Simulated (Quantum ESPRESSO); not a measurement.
# How the functional moves the magnetism of RbMnF3

How much do the magnetic results of RbMnF3 hang on the functional?

Method: LDA with U = 4 eV on Mn d (ortho-atomic projectors); plane waves with GBRV 1.5 LDA potentials, no spin-orbit coupling (settings of the first rung), in Quantum ESPRESSO 7.5.

### 1. The structure

The structure is cubic, space group Pm-3m (No. 221). Conventional cell: a = 4.232 Å, b = 4.232 Å, c = 4.232 Å, α = 90.00°, β = 90.00°, γ = 90.00°. Nearest to Rb lie 12 F at 2.99 Å. Nearest to Mn lie 6 F at 2.12 Å. F has 2 Mn at 2.12 Å and 4 Rb at 2.99 Å nearest. Farther neighbours and most contacts between anions are not listed.

Structure file:

```cif
data_structure
_symmetry_space_group_name_H-M 'P 1'
_symmetry_Int_Tables_number 1
_cell_length_a 4.2325
_cell_length_b 4.2325
_cell_length_c 4.2325
_cell_angle_alpha 90.000
_cell_angle_beta 90.000
_cell_angle_gamma 90.000
_cell_volume 75.82
loop_
_atom_site_label
_atom_site_type_symbol
_atom_site_fract_x
_atom_site_fract_y
_atom_site_fract_z
_atom_site_occupancy
Rb1 Rb 0.00000 0.00000 0.00000 1
Mn2 Mn 0.50000 0.50000 0.50000 1
F3 F 0.50000 0.00000 0.50000 1
F4 F 0.50000 0.50000 0.00000 1
F5 F 0.00000 0.50000 0.50000 1
```

The cell comes from Materials Project 2023-11-01, a database of computed structures, and need not be the stable phase.

### 2. Rung 1, start ferro +

pw.in reads:

```
&CONTROL
  calculation = 'scf'
  prefix = 'pwscf'
  outdir = './tmp'
  pseudo_dir = './pseudo'
  disk_io = 'nowf'
/
&SYSTEM
  ibrav = 0
  nat = 5
  ntyp = 3
  ecutwfc = 40
  ecutrho = 280
  nbnd = 34
  occupations = 'smearing'
  smearing = 'fd'
  degauss = 0.00999582
  nspin = 2
  starting_magnetization(1) = 0
  starting_magnetization(2) = 0.3
  starting_magnetization(3) = 0
/
&ELECTRONS
  conv_thr = 1d-08
  electron_maxstep = 150
  mixing_beta = 0.3
/
ATOMIC_SPECIES
Rb     85.4678 rb_lda_v1.uspp.F.UPF
Mn     54.9380 mn_lda_v1.5.uspp.F.UPF
F      18.9984 f_lda_v1.4.uspp.F.UPF
CELL_PARAMETERS angstrom
   4.2324721400    0.0000000000    0.0000000000
   0.0000000000    4.2324721400    0.0000000000
   0.0000000000    0.0000000000    4.2324721400
ATOMIC_POSITIONS crystal
Rb      0.0000000000    0.0000000000    0.0000000000
Mn      0.5000000000    0.5000000000    0.5000000000
F       0.5000000000    0.0000000000    0.5000000000
F       0.5000000000    0.5000000000    0.0000000000
F       0.0000000000    0.5000000000    0.5000000000
K_POINTS automatic
6 6 6 0 0 0
HUBBARD {ortho-atomic}
U Mn-3d 4.0000
```

Command:

```sh
OMP_NUM_THREADS=1 mpirun -n 2 pw.x -nk 2 -in pw.in > pw.out
```

The program printed:

```text
Program PWSCF v.7.5 starts

     Message from routine setup:
     using ibrav=0 with symmetry is DISCOURAGED, use correct ibrav instead

     K-points division:     npool     =       2
     Subspace diagonalization in iterative solution of the eigenvalue problem:

     bravais-lattice index     =            0
     lattice parameter (alat)  =       7.9982  a.u.
     unit-cell volume          =     511.6570 (a.u.)^3
     number of atoms/cell      =            5
     number of atomic types    =            3
     number of electrons       =        45.00
     number of Kohn-Sham states=           34
     kinetic-energy cutoff     =      40.0000  Ry
     charge density cutoff     =     280.0000  Ry
     scf convergence threshold =      1.0E-08
     mixing beta               =       0.3000
     number of iterations used =            8  plain     mixing
     Exchange-correlation=  SLA  PZ   NOGX NOGC
                           (   1   1   0   0   0   0   0)
     Hubbard projectors: ortho-atomic
     Hubbard parameters of DFT+U (Dudarev formulation) in eV:
     U(Mn-3d) =  4.0000

     Internal variables: lda_plus_u =T, lda_plus_u_kind = 0

     Internal variables: orbital_resolved =F, hub_pot_fix =F, apply_U = F

     celldm(1)=   7.998213  celldm(2)=   0.000000  celldm(3)=   0.000000
     celldm(4)=   0.000000  celldm(5)=   0.000000  celldm(6)=   0.000000

     crystal axes: (cart. coord. in units of alat)
               a(1) = (   1.000000   0.000000   0.000000 )
               a(2) = (   0.000000   1.000000   0.000000 )
               a(3) = (   0.000000   0.000000   1.000000 )

     reciprocal axes: (cart. coord. in units 2 pi/alat)
               b(1) = (  1.000000  0.000000  0.000000 )
               b(2) = (  0.000000  1.000000  0.000000 )
               b(3) = (  0.000000  0.000000  1.000000 )

     PseudoPot. # 1 for Rb read from file:
     rb_lda_v1.uspp.F.UPF
     Pseudo is Ultrasoft + core correction, Zval =  9.0

     PseudoPot. # 2 for Mn read from file:
     mn_lda_v1.5.uspp.F.UPF
     Pseudo is Ultrasoft + core correction, Zval = 15.0

     PseudoPot. # 3 for F  read from file:
     f_lda_v1.4.uspp.F.UPF
     Pseudo is Ultrasoft, Zval =  7.0

     atomic species   valence    mass     pseudopotential
     Rb                9.00    85.46780     Rb( 1.00)
     Mn               15.00    54.93800     Mn( 1.00)
     F                 7.00    18.99840     F ( 1.00)

     Starting magnetic structure
     atomic species   magnetization
     Rb              0.000
     Mn              0.300
     F               0.000

     48 Sym. Ops., with inversion, found

   Cartesian axes

     site n.     atom                  positions (alat units)
         1        Rb     tau(   1) = (   0.0000000   0.0000000   0.0000000  )
         2        Mn     tau(   2) = (   0.5000000   0.5000000   0.5000000  )
         3        F      tau(   3) = (   0.5000000   0.0000000   0.5000000  )
         4        F      tau(   4) = (   0.5000000   0.5000000   0.0000000  )
         5        F      tau(   5) = (   0.0000000   0.5000000   0.5000000  )

     number of k points=    20  Fermi-Dirac smearing, width (Ry)=  0.0100
                       cart. coord. in units 2pi/alat
        k(    1) = (   0.0000000   0.0000000   0.0000000), wk =   0.0046296
        k(    2) = (   0.0000000   0.0000000   0.1666667), wk =   0.0277778
        k(    3) = (   0.0000000   0.0000000   0.3333333), wk =   0.0277778
        k(    4) = (   0.0000000   0.0000000  -0.5000000), wk =   0.0138889
        k(    5) = (   0.0000000   0.1666667   0.1666667), wk =   0.0555556
        [... 15 further k-points ...]

     Dense  grid:    40483 G-vectors     FFT dimensions: (  45,  45,  45)

     Smooth grid:    17461 G-vectors     FFT dimensions: (  36,  36,  36)

     Check: negative core charge=   -0.000024
     Generating pointlists ...
     new r_m :   0.2917 (alat units)  2.3329 (a.u.) for type    1
     new r_m :   0.2063 (alat units)  1.6496 (a.u.) for type    2
     new r_m :   0.2063 (alat units)  1.6496 (a.u.) for type    3

     Initial potential from superposition of free atoms

     starting charge      43.9956, renormalised to      45.0000

     negative rho (up, down):  3.348E-02 3.350E-02

     STARTING HUBBARD OCCUPATIONS:

     =================== HUBBARD OCCUPATIONS ===================
     ------------------------ ATOM    2 ------------------------
     Tr[ns(  2)] (up, down, total) =   5.00000  0.00000  5.00000
     Atomic magnetic moment for atom   2 =   5.00000
     [... lines left out ...]
     Number of occupied Hubbard levels =    5.0000

     Atomic wfc used for Hubbard projectors are orthogonalized

     Starting wfcs are   35 randomized atomic wfcs

     Self-consistent Calculation

     iteration #  1     ecut=    40.00 Ry     beta= 0.30
     Davidson diagonalization with overlap
     ethr =  1.00E-02,  avg # of iterations =  3.7

     =================== HUBBARD OCCUPATIONS ===================
     ------------------------ ATOM    2 ------------------------
     Tr[ns(  2)] (up, down, total) =   4.94428  0.14097  5.08525
     Atomic magnetic moment for atom   2 =   4.80331
     [... lines left out ...]
     Number of occupied Hubbard levels =    5.0853

     Threshold (ethr) on eigenvalues was too large:
     Diagonalizing with lowered threshold

     Davidson diagonalization with overlap
     ethr =  8.07E-04,  avg # of iterations =  1.5

     negative rho (up, down):  3.303E-02 3.304E-02

     total energy              =    -410.46338643 Ry
     estimated scf accuracy    <       0.36870411 Ry

     total magnetization       =     5.00 Bohr mag/cell
     absolute magnetization    =     5.00 Bohr mag/cell

     iteration #  2     ecut=    40.00 Ry     beta= 0.30
     Davidson diagonalization with overlap
     ethr =  8.19E-04,  avg # of iterations =  2.1

     negative rho (up, down):  3.288E-02 3.289E-02

     total energy              =    -410.50569188 Ry
     estimated scf accuracy    <       0.04575536 Ry

     total magnetization       =     5.00 Bohr mag/cell
     absolute magnetization    =     5.00 Bohr mag/cell

     [... further iterations left out ...]

     iteration #  9     ecut=    40.00 Ry     beta= 0.30
     Davidson diagonalization with overlap
     ethr =  4.50E-10,  avg # of iterations =  2.6

     negative rho (up, down):  3.291E-02 3.291E-02

     total energy              =    -410.50985252 Ry
     estimated scf accuracy    <       0.00000031 Ry

     total magnetization       =     5.00 Bohr mag/cell
     absolute magnetization    =     5.00 Bohr mag/cell

     iteration # 10     ecut=    40.00 Ry     beta= 0.30
     Davidson diagonalization with overlap
     ethr =  4.50E-10,  avg # of iterations =  2.2

     negative rho (up, down):  3.291E-02 3.291E-02

     Magnetic moment per site  (integrated on atomic sphere of radius R)
     atom   1 (R=0.292)  charge=  7.3287  magn= -0.0001
     atom   2 (R=0.206)  charge= 12.3549  magn=  4.2280
     atom   3 (R=0.206)  charge=  6.6909  magn=  0.0576
     atom   4 (R=0.206)  charge=  6.6909  magn=  0.0576
     atom   5 (R=0.206)  charge=  6.6909  magn=  0.0576

     End of self-consistent calculation

     =================== HUBBARD OCCUPATIONS ===================
     ------------------------ ATOM    2 ------------------------
     Tr[ns(  2)] (up, down, total) =   4.98217  0.21576  5.19793
     Atomic magnetic moment for atom   2 =   4.76641
     [... lines left out ...]
     Number of occupied Hubbard levels =    5.1979

     [... lines left out ...]
     the Fermi energy is     7.5752 ev

!    total energy              =    -410.50985257 Ry
     estimated scf accuracy    <          7.3E-09 Ry
     smearing contrib. (-TS)   =      -0.00000043 Ry
     internal energy E=F+TS    =    -410.50985214 Ry

     The total energy is F=E-TS. E is the sum of the following terms:
     one-electron contribution =    -240.38315465 Ry
     hartree contribution      =     141.17069564 Ry
     xc contribution           =     -67.06161572 Ry
     ewald contribution        =    -244.26834454 Ry
     Hubbard energy            =       0.03256712 Ry

     total magnetization       =     5.00 Bohr mag/cell
     absolute magnetization    =     5.00 Bohr mag/cell

     convergence has been achieved in  10 iterations

=------------------------------------------------------------------------------=
   JOB DONE.
=------------------------------------------------------------------------------=
```

The job ended after 38 s (2 MPI ranks of Intel Xeon Platinum 8175M at 2.50GHz (Skylake/Cascade Lake), shared host; peak memory 0.36 GiB).

Spin moment in the atom's sphere by atom:

```csv
atom,spin moment in the atom's sphere (μB)
Rb1,0.00
Mn2,4.23
F3,0.06
F4,0.06
F5,0.06
```

This step gave:

- magnetization: 5 μB
- final state: ferromagnetic

### 3. Rung 1, start antiferro q=(0,0,1/2) +-

The wavevector q is in fractions of the reciprocal vectors of the crystal's primitive cell, as the cells of these inputs are built from it; moments change sign between cells as cos(2π q·R).

pw.in reads:

```
&CONTROL
  calculation = 'scf'
  prefix = 'pwscf'
  outdir = './tmp'
  pseudo_dir = './pseudo'
  disk_io = 'nowf'
/
&SYSTEM
  ibrav = 0
  nat = 10
  ntyp = 4
  ecutwfc = 40
  ecutrho = 280
  nbnd = 59
  occupations = 'smearing'
  smearing = 'fd'
  degauss = 0.00999582
  nspin = 2
  starting_magnetization(1) = 0
  starting_magnetization(2) = 0.3
  starting_magnetization(3) = -0.3
  starting_magnetization(4) = 0
/
&ELECTRONS
  conv_thr = 2d-08
  electron_maxstep = 150
  mixing_beta = 0.3
/
ATOMIC_SPECIES
Rb     85.4678 rb_lda_v1.uspp.F.UPF
Mn1    54.9380 mn_lda_v1.5.uspp.F.UPF
Mn2    54.9380 mn_lda_v1.5.uspp.F.UPF
F      18.9984 f_lda_v1.4.uspp.F.UPF
CELL_PARAMETERS angstrom
   4.2324721400    0.0000000000    0.0000000000
   0.0000000000    4.2324721400    0.0000000000
   0.0000000000    0.0000000000    8.4649442800
ATOMIC_POSITIONS crystal
Rb      0.0000000000    0.0000000000    0.0000000000
Rb      0.0000000000    0.0000000000    0.5000000000
Mn1     0.5000000000    0.5000000000    0.2500000000
Mn2     0.5000000000    0.5000000000    0.7500000000
F       0.5000000000    0.0000000000    0.2500000000
F       0.5000000000    0.0000000000    0.7500000000
F       0.5000000000    0.5000000000    0.0000000000
F       0.5000000000    0.5000000000    0.5000000000
F       0.0000000000    0.5000000000    0.2500000000
F       0.0000000000    0.5000000000    0.7500000000
K_POINTS automatic
6 6 3 0 0 0
HUBBARD {ortho-atomic}
U Mn1-3d 4.0000
U Mn2-3d 4.0000
```

The program printed:

```text
     [... lines left out ...]
Program PWSCF v.7.5 starts
     [... lines left out ...]
     number of atoms/cell      =           10
     [... lines left out ...]
     number of electrons       =        90.00
     number of Kohn-Sham states=           59
     kinetic-energy cutoff     =      40.0000  Ry
     charge density cutoff     =     280.0000  Ry
     scf convergence threshold =      2.0E-08
     [... lines left out ...]
     16 Sym. Ops., with inversion, found ( 8 have fractional translation)
     [... lines left out ...]
     number of k points=    20  Fermi-Dirac smearing, width (Ry)=  0.0100
     [... lines left out ...]
     iteration # 11     ecut=    40.00 Ry     beta= 0.30
     [... lines left out ...]
     Magnetic moment per site  (integrated on atomic sphere of radius R)
     atom   1 (R=0.292)  charge=  7.3287  magn= -0.0000
     atom   2 (R=0.292)  charge=  7.3287  magn= -0.0000
     atom   3 (R=0.206)  charge= 12.3560  magn=  4.2200
     atom   4 (R=0.206)  charge= 12.3560  magn= -4.2200
     atom   5 (R=0.206)  charge=  6.6907  magn=  0.0562
     atom   6 (R=0.206)  charge=  6.6907  magn= -0.0562
     atom   7 (R=0.206)  charge=  6.6903  magn=  0.0000
     atom   8 (R=0.206)  charge=  6.6903  magn=  0.0000
     atom   9 (R=0.206)  charge=  6.6907  magn=  0.0562
     atom  10 (R=0.206)  charge=  6.6907  magn= -0.0562
     [... lines left out ...]
     Tr[ns(  3)] (up, down, total) =   4.98098  0.22091  5.20189
     [... lines left out ...]
     Tr[ns(  4)] (up, down, total) =   0.22091  4.98098  5.20189
     [... lines left out ...]
     the Fermi energy is     7.5953 ev
!    total energy              =    -821.02140361 Ry
     estimated scf accuracy    <          2.4E-09 Ry
     smearing contrib. (-TS)   =      -0.00000034 Ry
     [... lines left out ...]
     total magnetization       =     0.00 Bohr mag/cell
     absolute magnetization    =     9.88 Bohr mag/cell
     convergence has been achieved in  11 iterations
```

It took 2.3 min on 2 MPI ranks; peak memory 0.71 GiB.

Spin moment in the atom's sphere by atom:

```csv
atom,spin moment in the atom's sphere (μB)
Rb1,0.00
Rb2,0.00
Mn3,4.22
Mn4,-4.22
F5,0.06
F6,-0.06
F7,0.00
F8,0.00
F9,0.06
F10,-0.06
```

Read from the output:

- magnetization: 0 μB
- final state: antiferromagnetic

### 4. Rung 2, start ferro +

pw.in reads:

```
&CONTROL
  calculation = 'scf'
  prefix = 'pwscf'
  outdir = './tmp'
  pseudo_dir = './pseudo'
  disk_io = 'nowf'
/
&SYSTEM
  ibrav = 0
  nat = 5
  ntyp = 3
  ecutwfc = 40
  ecutrho = 280
  nbnd = 34
  occupations = 'smearing'
  smearing = 'fd'
  degauss = 0.00999582
  nspin = 2
  starting_magnetization(1) = 0
  starting_magnetization(2) = 0.3
  starting_magnetization(3) = 0
/
&ELECTRONS
  conv_thr = 1d-08
  electron_maxstep = 150
  mixing_beta = 0.3
/
ATOMIC_SPECIES
Rb     85.4678 rb_pbesol_v1.uspp.F.UPF
Mn     54.9380 mn_pbesol_v1.5.uspp.F.UPF
F      18.9984 f_pbesol_v1.4.uspp.F.UPF
CELL_PARAMETERS angstrom
   4.2324721400    0.0000000000    0.0000000000
   0.0000000000    4.2324721400    0.0000000000
   0.0000000000    0.0000000000    4.2324721400
ATOMIC_POSITIONS crystal
Rb      0.0000000000    0.0000000000    0.0000000000
Mn      0.5000000000    0.5000000000    0.5000000000
F       0.5000000000    0.0000000000    0.5000000000
F       0.5000000000    0.5000000000    0.0000000000
F       0.0000000000    0.5000000000    0.5000000000
K_POINTS automatic
6 6 6 0 0 0
HUBBARD {ortho-atomic}
U Mn-3d 4.0000
```

The program printed:

```text
     [... lines left out ...]
Program PWSCF v.7.5 starts
     [... lines left out ...]
     number of atoms/cell      =            5
     [... lines left out ...]
     number of electrons       =        45.00
     number of Kohn-Sham states=           34
     kinetic-energy cutoff     =      40.0000  Ry
     charge density cutoff     =     280.0000  Ry
     scf convergence threshold =      1.0E-08
     [... lines left out ...]
     48 Sym. Ops., with inversion, found
     [... lines left out ...]
     number of k points=    20  Fermi-Dirac smearing, width (Ry)=  0.0100
     [... lines left out ...]
     iteration # 11     ecut=    40.00 Ry     beta= 0.30
     [... lines left out ...]
     Magnetic moment per site  (integrated on atomic sphere of radius R)
     atom   1 (R=0.292)  charge=  7.3427  magn=  0.0004
     atom   2 (R=0.206)  charge= 12.3569  magn=  4.2420
     atom   3 (R=0.206)  charge=  6.7089  magn=  0.0505
     atom   4 (R=0.206)  charge=  6.7089  magn=  0.0505
     atom   5 (R=0.206)  charge=  6.7089  magn=  0.0505
     [... lines left out ...]
     Tr[ns(  2)] (up, down, total) =   4.98313  0.20595  5.18908
     [... lines left out ...]
     the Fermi energy is     7.8873 ev
!    total energy              =    -410.15441173 Ry
     estimated scf accuracy    <          1.8E-09 Ry
     smearing contrib. (-TS)   =      -0.00000027 Ry
     [... lines left out ...]
     total magnetization       =     5.00 Bohr mag/cell
     absolute magnetization    =     5.01 Bohr mag/cell
     convergence has been achieved in  11 iterations
```

Elapsed: 37 s, on 2 MPI ranks; peak memory 0.36 GiB; 73 s of CPU time.

Read from the output:

```
magnetization  : 5 μB
final state    : ferromagnetic
largest moment : 4.242 μB
```

(Part 1 of 3 ends here.)

[Logs and program files are shortened in this print: banners, set-up blocks, solver, clock and traceback lines can be left out without a mark of their own.]

[Logs are printed without paths, hosts, clocks, repeated set-up lines and the standing remarks that a program may print on its own settings, such as how far it seeks lower states.]

[Hosts, paths, dates, database ids (printed as entryN), source tags and the programs' standing remarks are cut or masked in the printed files.]

[Where a cell is said to come from a database of computed structures, the database is the Materials Project.]
